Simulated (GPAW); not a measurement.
# C K-edge XANES of H4CN2O (P-42_1m), part 2 of 2

What does one-electron theory with a core hole give for the C K edge of H4CN2O (P-42_1m)?

GPAW 26.7.0; X-ray absorption from dipole matrix elements to empty bands, plane-wave PAW LDA.

So far. Step 2 (Ground state of the crystal): The mesh shows a gap of 4.77 eV, so the hole is first treated in a charged cell, without the excited electron.

### Step 4. Spectrum with FCH, C atom 7

The holes are 4.7 Å apart. In GPAW the data set carries the hole's charge, so charge=0 means a charged cell and charge=-1 a neutral one. The excited electron is left out and a uniform background balances the charge. After the field has converged, empty bands are computed with the density fixed and the dipole matrix elements are summed.

The absorber has 1 O at 1.26 Å and 2 N at 1.34 Å (distorted trigonal planar, site symmetry 2mm).

File xas.py:

```python
import numpy as np
from ase import Atoms
from ase.parallel import parprint, paropen
from gpaw import GPAW, PW, FermiDirac, Mixer, MixerDif, setup_paths
from gpaw.test import gen
setup_paths.insert(0, '.')
gen('C', name='fch1s', xcname='LDA', corehole=(1, 0, 1), write_xml=True)
from gpaw.mpi import world
world.barrier()

atoms = Atoms('O2N4C2H8',
    cell=[[0, 0, 4.686],
     [5.578, 0, 0],
     [0, 5.578, 0]],
    scaled_positions=[[0.40366, 0.5, 0],
     [0.59634, 0, 0.5],
     [0.8216, 0.35501, 0.14499],
     [0.1784, 0.85501, 0.35501],
     [0.8216, 0.64499, 0.85501],
     [0.1784, 0.14499, 0.64499],
     [0.67203, 0.5, 0],
     [0.32797, 0, 0.5],
     [0.0348, 0.3569, 0.1431],
     [0.9652, 0.8569, 0.3569],
     [0.0348, 0.6431, 0.8569],
     [0.9652, 0.1431, 0.6431],
     [0.7159, 0.2443, 0.2557],
     [0.2841, 0.7443, 0.2443],
     [0.7159, 0.7557, 0.7443],
     [0.2841, 0.2557, 0.7557]],
    pbc=True)
atoms.calc = calc = GPAW(legacy_gpaw=True, mode=PW(500, force_complex_dtype=True), xc='LDA', setups={6: 'fch1s'},
    kpts={'size': (4, 3, 3), 'gamma': True}, occupations=FermiDirac(0.02),
    charge=0, mixer=Mixer(0.1, 5, 50), maxiter=150,
    convergence={'density': 0.0001, 'eigenstates': 1e-6}, txt='scf.txt')
energy = atoms.get_potential_energy() + calc.get_reference_energy()
ef = calc.get_fermi_level()
out = dict(energy=energy, fermi=ef, forces=atoms.get_forces().tolist())
parprint(f'all-electron energy {energy:.4f} eV, Fermi level {ef:.4f} eV')
ev = np.array([[calc.get_eigenvalues(k, s) for k in range(len(calc.get_ibz_k_points()))] for s in range(calc.get_number_of_spins())])
out['homo'], out['lumo'], out['counts'] = ev[ev < ef].max(), ev[ev > ef].min(), sorted(set((ev < ef).sum((0, 2)).tolist()))
out['filled'] = (ev[:, 0] < ef).sum(1).tolist()

from ase.units import Ha
from gpaw.xas import dipole_matrix_elements
nb = int(calc.get_number_of_electrons() / 2) + 90
top, nb = nb, nb + 8 + nb // 12
nscf = calc.fixed_density(kpts={'size': (5, 4, 4), 'gamma': True}, nbands=nb,
    convergence={'bands': top, 'eigenstates': 5e-3}, maxiter=60, txt='nscf.txt')
cell = atoms.cell.array
ops = [cell.T @ U.T @ np.linalg.inv(cell.T) for U in nscf.wfs.kd.symmetry.op_scc]
filled = [24]  # bands filled in the ground state, by spin
E = np.arange(-6, 34, 0.1)
fwhm = np.interp(E, [4, 25], [0.9, 3.5])
Y, X, zero, highest = 0, 0, 1e9, 1e9
for spin in range(nscf.get_number_of_spins()):
    wfs = nscf.wfs
    mine = wfs.bd.get_slice()  # this rank's bands
    A = dipole_matrix_elements(wfs.setups[6])
    eps = np.zeros((wfs.kd.nibzkpts, nb))
    d = np.zeros((3, A.shape[1], wfs.kd.nibzkpts, nb), complex)
    for kpt in wfs.kpt_u:
        if kpt.s == spin and 6 in kpt.P_ani:
            eps[kpt.k, mine] = kpt.eps_n * Ha
            d[:, :, kpt.k, mine] = (kpt.weight * wfs.nspins / 2) ** 0.5 * np.inner(A, kpt.P_ani[6])
    world.sum(eps)
    world.sum(d)
    T = np.einsum('amkn,bmkn->abkn', d, d.conj()).real
    T = sum(np.einsum('ai,ijkn,bj->abkn', R, T, R) for R in ops) / len(ops)
    empty = np.ones_like(eps, bool) & (np.arange(nb) >= filled[spin])
    zero, highest = min(zero, eps[empty].min()), min(highest, eps[:, top - 1].min())
    lines = [(eps, T, empty)] if spin == 0 else lines + [(eps, T, empty)]
for eps, T, empty in lines:
    f = np.einsum('aakn->akn', T).reshape(3, -1)
    x = eps.ravel() - zero
    w = np.interp(x, E, fwhm) / 2.35482
    g = np.exp(-0.5 * ((E[:, None] - x) / w) ** 2) / (w * (2 * np.pi) ** 0.5)
    Y = Y + (f * empty.ravel()) @ g.T
    X = X + (f * ~empty.ravel()) @ g.T
out.update(E=E.round(2).tolist(), xas=Y.tolist(), xes=X.tolist(), zero=zero, valid=highest - zero, nk=len(eps), nb=nb)
for i in range(0, len(E), 10):
    parprint(f'{E[i]:7.2f}', *(f'{v:10.3e}' for v in Y[:, i]))
import json
with paropen('out.json', 'w') as f:
    json.dump(out, f)
```

On the command line:

```sh
$ OMP_NUM_THREADS=1 mpirun -n 4 gpaw python xas.py
```

Numbers of over 12 decimals in the logs are rounded to 6 here.

The log of the run:

```text
Input parameters:
  convergence: {density: 0.0001,
                eigenstates: 1e-06}
  kpts: {gamma: True,
         size: (4, 3, 3)}
  maxiter: 150
  mixer: {backend: pulay,
          beta: 0.1,
          method: separate,
          nmaxold: 5,
          weight: 50}
  mode: {ecut: 500.0,
         force_complex_dtype: True,
         name: pw}
  occupations: {fixmagmom: False,
                name: fermi-dirac,
                width: 0.02}
  setups: {6: fch1s}

Initialize ...

[... PAW data sets ...]

Reference energy: -11772.459653  # eV

Spin-paired calculation

[... convergence settings ...]
Symmetries present (total): 2
  [... symmetry matrices ...]

36 k-points: 4 x 3 x 3 Monkhorst-Pack grid + [1/8,0.000000,0.000000]
15 k-points in the irreducible part of the Brillouin zone
       k-points in crystal coordinates                weights
   0:     0.00000000    0.00000000    0.00000000          1/36
   1:     0.00000000    0.00000000    0.33333333          2/36
   2:     0.00000000    0.33333333   -0.33333333          2/36
   3:     0.00000000    0.33333333    0.00000000          2/36
   4:     0.00000000    0.33333333    0.33333333          2/36
   5:     0.25000000    0.00000000    0.00000000          2/36
   6:     0.25000000    0.00000000    0.33333333          4/36
   7:     0.25000000    0.33333333   -0.33333333          4/36
   8:     0.25000000    0.33333333    0.00000000          4/36
   9:     0.25000000    0.33333333    0.33333333          4/36
          ...
  14:     0.50000000    0.33333333    0.33333333          2/36

Wave functions: Plane wave expansion
  Cutoff energy: 500.000 eV
  Number of coefficients (min, max): 3677, 3717
  Pulay-stress correction: 0.000000 eV/Ang^3 (de/decut=0.000000)
  Using FFTW library
  Wavefunction extrapolation:
    Improved wavefunction reuse through dual PAW basis

Occupation numbers: Fermi-Dirac:
  width: 0.0200  # eV

Eigensolver
   Davidson(niter=2)

Densities:
  Coarse grid: 25*30*30 grid
  Fine grid: 50*60*60 grid
  Total Charge: 1.000000

Density mixing:
  Method: separate
  Backend: pulay
  Linear mixing parameter: 0.1
  old densities: 5
  Width of damping distribution: 1.1
  Damping of long wavelength oscillations: 50

[... Hamiltonian set-up ...]
Number of atoms: 16
Number of atomic orbitals: 40
Number of bands in calculation: 33
Number of valence electrons: 48
Bands to converge: occupied

... initialized

Initializing position-dependent things.

Density initialized from atomic densities
Creating initial wave functions:
  33 bands from LCAO basis set

           H       N
                    H

         O H N
         C   HC
           N  O   HH
                    N
             H

Atomic positions and initial magnetic moments

Positions:
   0 O      2.789000    0.000000    1.891551    ( 0.0000,  0.0000,  0.0000)
   1 O      0.000000    2.789000    2.794449    ( 0.0000,  0.0000,  0.0000)
   2 N      1.980246    0.808754    3.850018    ( 0.0000,  0.0000,  0.0000)
   3 N      4.769246    1.980246    0.835982    ( 0.0000,  0.0000,  0.0000)
   4 N      3.597754    4.769246    3.850018    ( 0.0000,  0.0000,  0.0000)
   5 N      0.808754    3.597754    0.835982    ( 0.0000,  0.0000,  0.0000)
   6 C      2.789000    0.000000    3.149133    ( 0.0000,  0.0000,  0.0000)
[...]
13 H      4.151705    1.362705    1.331293    ( 0.0000,  0.0000,  0.0000)
  14 H      4.215295    4.151705    3.354707    ( 0.0000,  0.0000,  0.0000)
  15 H      1.426295    4.215295    1.331293    ( 0.0000,  0.0000,  0.0000)

Unit cell:
           periodic     x           y           z      points  spacing
  1. axis:    yes    0.000000    0.000000    4.686000    25     0.1874
  2. axis:    yes    5.578000    0.000000    0.000000    30     0.1859
  3. axis:    yes    0.000000    5.578000    0.000000    30     0.1859

  Lengths:   4.686000   5.578000   5.578000
  Angles:   90.000000  90.000000  90.000000

Effective grid spacing dv^(1/3) = 0.1864

iter:   1  -121.976296
iter:   2  -118.912398   -1.03  -0.75
iter:   3  -116.647447   -1.45  -0.83
iter:   4  -114.404341   -0.80  -0.93
iter:   5  -114.267881   -1.73  -1.27
iter:   6  -114.247030   -2.24  -1.63
iter:   7  -114.211129   -2.74  -2.01
iter:   8  -114.210173   -3.72  -2.39
iter:   9  -114.208589c  -4.05  -2.56
iter:  10  -114.208534c  -4.85  -2.78
iter:  11  -114.208427c  -5.07  -2.88
iter:  12  -114.208381c  -5.60  -3.15
iter:  13  -114.208348c  -6.13c -3.27
iter:  14  -114.208332c  -6.10c -3.43
iter:  15  -114.208323c  -6.40c -3.67
iter:  16  -114.208320c  -6.66c -3.89
iter:  17  -114.208320c  -7.68c -4.31c

Converged after 17 iterations.

Dipole moment: (-0.000000, -0.000000, 0.318472) |e|*Ang

Energy contributions relative to reference atoms: (reference = -11772.459653)

Kinetic:        +78.251420
Potential:      -95.272393
External:        +0.000000
XC:             -97.054269
Entropy (-ST):   -0.000000
Local:           -0.133077
SIC:             +0.000000
--------------------------
Free energy:   -114.208320
Extrapolated:  -114.208320

Showing only first 2 kpts
 Kpt  Band  Eigenvalues  Occupancy
  0    22     -0.66503    2.00000
  0    23     -0.37371    2.00000
  0    24      1.60988    0.00000
  0    25      4.29397    0.00000

  1    22     -0.71515    2.00000
  1    23     -0.35458    2.00000
  1    24      1.51266    0.00000
[...]
Fermi level: 0.37734

Gap: 1.616 eV
Transition (v -> c):
  (s=0, k=14, n=23, [0.50, 0.33, 0.33]) -> (s=0, k=4, n=24, [0.00, 0.33, 0.33])
Direct/indirect transitions are different
Direct gap: 1.644 eV
Transition at: (s=0, k=4, n=23, [0.00, 0.33, 0.33])

Forces in eV/Ang:
  0 O     0.00000    0.00000    1.42368
  1 O     0.00000    0.00000    0.89422
  2 N     1.91262   -1.91262   -1.82390
  3 N     0.53183    0.53184    0.76893
  4 N    -1.91262    1.91262   -1.82390
  5 N    -0.53183   -0.53184    0.76893
  6 C     0.00000    0.00000    1.18213
[...]
13 H    -0.50621   -0.50621    0.49621
 14 H     1.18553   -1.18553   -1.16190
 15 H     0.50621    0.50621    0.49621
Scalar-relativistic atomic LDA calculation for C (Carbon, Z=6)
Core hole in 1s state (1s occupation: 1.0)
300 radial gridpoints.
|------------------------------------------------|
|------------------------------------------------|
[... the atom generator's iteration count ...]

Energy contributions:
-------------------------
Kinetic:      +26.191319
XC:            -3.250568
Potential:    -49.301465
-------------------------
Total:        -26.360713

state      eigenvalue         ekin         rmax
-----------------------------------------------
1s^1.0 :   -12.242791    17.075241        0.169
2s^2.0 :    -1.088966     2.357774        1.067
2p^2.0 :    -0.788324     2.200265        0.916
-----------------------------------------------
(units: Bohr and Hartree)

Generating PAW setup
Kinetic energy of the core from tauc = 17.083225
Cutoffs:
rc(s)=1.200
rc(p)=1.200
rc(d)=1.200
rc(vbar)=1.080
rc(comp)=1.200
rc(nct)=1.200

Kinetic energy of the core states: 17.075241
Charge: 1.0
Core electrons: 1.0
Valence electrons: 4.0
Pseudo-core charge: 0.009839
Shape function alpha=6.944
Pseudo-electron charge 3.948111
state    eigenvalue         norm
--------------------------------
2s(2) :    -1.088966     1.079442
*s    :    -0.088966
2p(2) :    -0.788324     0.889693
*p    :     0.211676
*d    :     0.000000
--------------------------------

Diagonalizing with gridspacing h=0.050

state   all-electron     PAW
-------------------------------
2s:      -1.088966    -1.089850
2p:      -0.788324    -0.789871
*d:                   -0.068511
*f:                   -0.014334
-------------------------------
all-electron energy -11886.6680 eV, Fermi level 0.3773 eV
[...]
31.00  1.082e-04  1.082e-04  9.400e-05
  32.00  1.091e-04  1.091e-04  8.394e-05
  33.00  1.127e-04  1.127e-04  7.741e-05
```

The job ended after 44 s (4 MPI ranks of Intel Xeon Platinum 8488C (Sapphire Rapids), shared host; peak memory 0.36 GiB).

The C K spectrum, C atom 7, full core hole (charged cell) (energy from the lowest empty level; intensity scaled to a mean of 1 over the first 20 eV; polarised curves are means over the symmetry-equivalent atoms):

| E (eV) | isotropic | ε ⊥ c | ε ∥ c |
| --- | --- | --- | --- |
| -2.0 | 0.00 | 0.00 | 0.00 |
| -1.4 | 0.00 | 0.00 | 0.00 |
| -0.8 | 0.17 | 0.26 | 0.00 |
| -0.2 | 2.64 | 3.96 | 0.00 |
| 0.4 | 4.27 | 6.40 | 0.00 |
| 1.0 | 0.74 | 1.10 | 0.00 |
| 1.6 | 0.01 | 0.02 | 0.00 |
| 2.2 | 0.00 | 0.00 | 0.00 |
| 2.8 | 0.00 | 0.00 | 0.01 |
| 3.4 | 0.04 | 0.03 | 0.06 |
| 4.0 | 0.26 | 0.20 | 0.39 |
| 4.6 | 0.64 | 0.52 | 0.86 |
| 5.2 | 1.06 | 0.89 | 1.41 |
| 5.8 | 1.51 | 1.11 | 2.31 |
| 6.4 | 1.76 | 1.16 | 2.96 |
| 7.0 | 1.81 | 1.56 | 2.31 |
| 7.6 | 1.60 | 1.77 | 1.28 |
| 8.2 | 1.35 | 1.48 | 1.08 |
| 8.8 | 1.30 | 1.35 | 1.21 |
| 9.4 | 1.39 | 1.43 | 1.32 |
| 10.0 | 1.56 | 1.64 | 1.40 |
| 10.6 | 1.61 | 1.63 | 1.56 |
| 11.2 | 1.48 | 1.24 | 1.95 |
| 11.8 | 1.35 | 0.79 | 2.48 |
| 12.4 | 1.27 | 0.53 | 2.73 |
| 13.0 | 1.16 | 0.48 | 2.52 |
| 13.6 | 1.05 | 0.50 | 2.14 |
| 14.2 | 0.97 | 0.52 | 1.86 |
| 14.8 | 0.86 | 0.49 | 1.59 |
| 15.4 | 0.71 | 0.44 | 1.26 |
| 16.0 | 0.58 | 0.40 | 0.94 |
| 16.6 | 0.48 | 0.37 | 0.70 |
| 17.2 | 0.42 | 0.37 | 0.53 |
| 17.8 | 0.40 | 0.39 | 0.44 |
| 18.4 | 0.41 | 0.42 | 0.39 |
| 19.0 | 0.42 | 0.43 | 0.39 |
| 19.6 | 0.41 | 0.42 | 0.41 |
| 20.2 | 0.40 | 0.39 | 0.41 |
| 20.8 | 0.38 | 0.37 | 0.39 |
| 21.4 | 0.36 | 0.36 | 0.36 |
| 22.0 | 0.35 | 0.36 | 0.35 |
| 22.6 | 0.35 | 0.36 | 0.34 |
| 23.2 | 0.36 | 0.36 | 0.35 |
| 23.8 | 0.37 | 0.37 | 0.36 |
| 24.4 | 0.38 | 0.39 | 0.36 |
| 25.0 | 0.40 | 0.42 | 0.36 |
| 25.6 | 0.42 | 0.45 | 0.35 |
| 26.2 | 0.43 | 0.47 | 0.35 |
| 26.8 | 0.44 | 0.48 | 0.36 |
| 27.4 | 0.44 | 0.47 | 0.36 |
| 28.0 | 0.43 | 0.46 | 0.37 |
| 28.6 | 0.41 | 0.43 | 0.38 |
| 29.2 | 0.39 | 0.40 | 0.37 |
| 29.8 | 0.37 | 0.38 | 0.35 |
| 30.4 | 0.35 | 0.36 | 0.33 |
| 31.0 | 0.33 | 0.35 | 0.30 |
| 31.6 | 0.33 | 0.35 | 0.28 |

Main maxima below 24 eV (height): 0.2 eV (4.66), 6.9 eV (1.82) and 10.4 eV (1.62). A K edge sees empty p states; at this planar three-fold site they split into π* (normal to the plane) and σ* (in the plane).

The hole costs E(hole) − E(ground) = 289.33 eV, and the lowest empty level of the hole cell on the spectrum's mesh lies at 1.43 eV, which puts the zero at 290.76 eV. One term is added: -6.67 eV, since the hole is spin-paired here and a spin-polarised one costs that much less in the free atom (computed apart). The photon energy is then 284.09 eV. The functional and the charged cell's background leave an error in such absolute values: in the free atom LDA prices this hole 2.9 eV below PBE (computed apart), and PBE is itself good to a few eV.

### Step 5. Spectrum with XCH, C atom 7

The holes are 4.7 Å apart. In GPAW the data set carries the hole's charge, so charge=0 means a charged cell and charge=-1 a neutral one. The excited electron is kept in the cell, where it fills the lowest empty states and screens the hole. After the field has converged, empty bands are computed with the density fixed and the dipole matrix elements are summed.

Changed against the first core-hole run: core hole to XCH, with the smearing that suits a partly filled band.

Edit xas.py of step 4 so:

```diff
@@ -32,4 +32,4 @@
 atoms.calc = calc = GPAW(legacy_gpaw=True, mode=PW(500, force_complex_dtype=True), xc='LDA', setups={6: 'fch1s'},
-    kpts={'size': (4, 3, 3), 'gamma': True}, occupations=FermiDirac(0.02),
-    charge=0, mixer=Mixer(0.1, 5, 50), maxiter=150,
+    kpts={'size': (4, 3, 3), 'gamma': True}, occupations=FermiDirac(0.04),
+    charge=-1, mixer=Mixer(0.1, 5, 50), maxiter=150,
     convergence={'density': 0.0001, 'eigenstates': 1e-6}, txt='scf.txt')
```

The log of the run:

```text
Input parameters:
  charge: -1
  convergence: {density: 0.0001,
                eigenstates: 1e-06}
  kpts: {gamma: True,
         size: (4, 3, 3)}
  maxiter: 150
  mixer: {backend: pulay,
          beta: 0.1,
          method: separate,
          nmaxold: 5,
          weight: 50}
  mode: {ecut: 500.0,
         force_complex_dtype: True,
         name: pw}
  occupations: {fixmagmom: False,
[...]
*p    :     0.211676
*d    :     0.000000
--------------------------------

Diagonalizing with gridspacing h=0.050

state   all-electron     PAW
-------------------------------
2s:      -1.088966    -1.089850
2p:      -0.788324    -0.789871
*d:                   -0.068511
*f:                   -0.014334
-------------------------------
all-electron energy -11884.3645 eV, Fermi level 3.1509 eV
[...]
32.00  1.171e-04  1.171e-04  8.086e-05
  33.00  1.157e-04  1.157e-04  7.701e-05
[key lines of the parts left out:]
Converged after 17 iterations.
Dipole moment: (-0.000000, -0.000000, 0.009961) |e|*Ang
Free energy:   -111.916125
Fermi level: 3.15086
```

It took 44 s on 4 MPI ranks; peak memory 0.36 GiB.

| E (eV) | first run | this run |
| --- | --- | --- |
| -2.0 | 0.00 | 0.00 |
| -1.0 | 0.04 | 0.02 |
| 0.0 | 3.97 | 3.17 |
| 1.0 | 0.74 | 1.34 |
| 2.0 | 0.00 | 0.05 |
| 3.0 | 0.01 | 0.15 |
| 4.0 | 0.26 | 0.37 |
| 5.0 | 0.90 | 0.90 |
| 6.0 | 1.62 | 1.20 |
| 7.0 | 1.81 | 1.15 |
| 8.0 | 1.41 | 1.03 |
| 9.0 | 1.32 | 1.29 |
| 10.0 | 1.56 | 1.77 |
| 11.0 | 1.53 | 1.68 |
| 12.0 | 1.32 | 1.51 |
| 13.0 | 1.16 | 1.41 |
| 14.0 | 0.99 | 1.09 |
| 15.0 | 0.81 | 0.71 |
| 16.0 | 0.58 | 0.50 |
| 17.0 | 0.44 | 0.46 |
| 18.0 | 0.40 | 0.46 |
| 19.0 | 0.42 | 0.42 |
| 20.0 | 0.40 | 0.38 |
| 21.0 | 0.37 | 0.36 |
| 22.0 | 0.35 | 0.37 |
| 23.0 | 0.36 | 0.39 |
| 24.0 | 0.37 | 0.42 |
| 25.0 | 0.40 | 0.44 |
| 26.0 | 0.43 | 0.44 |
| 27.0 | 0.44 | 0.43 |
| 28.0 | 0.43 | 0.40 |
| 29.0 | 0.40 | 0.36 |
| 30.0 | 0.36 | 0.33 |
| 31.0 | 0.33 | 0.33 |
| 32.0 | 0.32 | 0.33 |

Against the first run the r.m.s. difference is 21 %. The highest intensity below 16 eV goes from 0.2 eV (4.66) to 0.3 eV (4.42).

The photon energy of the zero moves by +0.87 eV.

### Step 6. Results

```json
{"absorber and edge": "C K, atom 7 of the ground-state input (counted from 1)", "surroundings": "1 O at 1.26 Å and 2 N at 1.34 Å (distorted trigonal planar, site symmetry 2mm)", "highest intensity below 16 eV": "0.2 eV above the zero, height 4.66", "photon energy of the zero, with the added terms": "284.1 eV (raw 290.8 eV; LDA puts this hole about 3 eV below PBE, itself good to a few eV)"}
```

What this shows: The C K edge of atom 7, with 1 O at 1.26 Å and 2 N at 1.34 Å (distorted trigonal planar, site symmetry 2mm), has its highest intensity of the first 16 eV at 0.2 eV above the zero, near 284 eV in photon energy (LDA puts this hole about 3 eV below PBE, itself good to a few eV), 4.7 times the mean level of the first 20 eV (Gaussian full width 0.9 eV up to 4 eV, rising linearly to 3.5 eV at 25 eV). Changing the core hole to XCH alters the shape by 21 % r.m.s., a modest effect on the whole. At the C K edge of atom 7 polarisation matters most near 0.2 eV, where the curves differ by 7.0 on this scale. The holes are only 4.7 Å apart, so the shape is probably not converged with cell size; no larger cell was run here. The mesh is coarse (0.28 Å⁻¹ between points), so small maxima may be mesh ripples. The structure is a published determination, not relaxed.

[Banner, clock and machine lines of the logs are left out without a mark of their own.]

[Logs are printed without paths, hosts, clocks, repeated set-up lines and the standing remarks that a program may print on its own settings, such as how far it seeks lower states.]

[Hosts, paths, dates, database ids (printed as entryN), source tags and the programs' standing remarks are cut or masked in the printed files.]

[Lists of maxima count a maximum above −3 eV only where it reaches 4 % of the highest in the window and stands out from its surroundings by 2 % of it (1.5 % where it reaches 55 %); shoulders and weaker maxima are passed over, and of the rest the first, up to two pre-edge ones and the few strongest are named.]
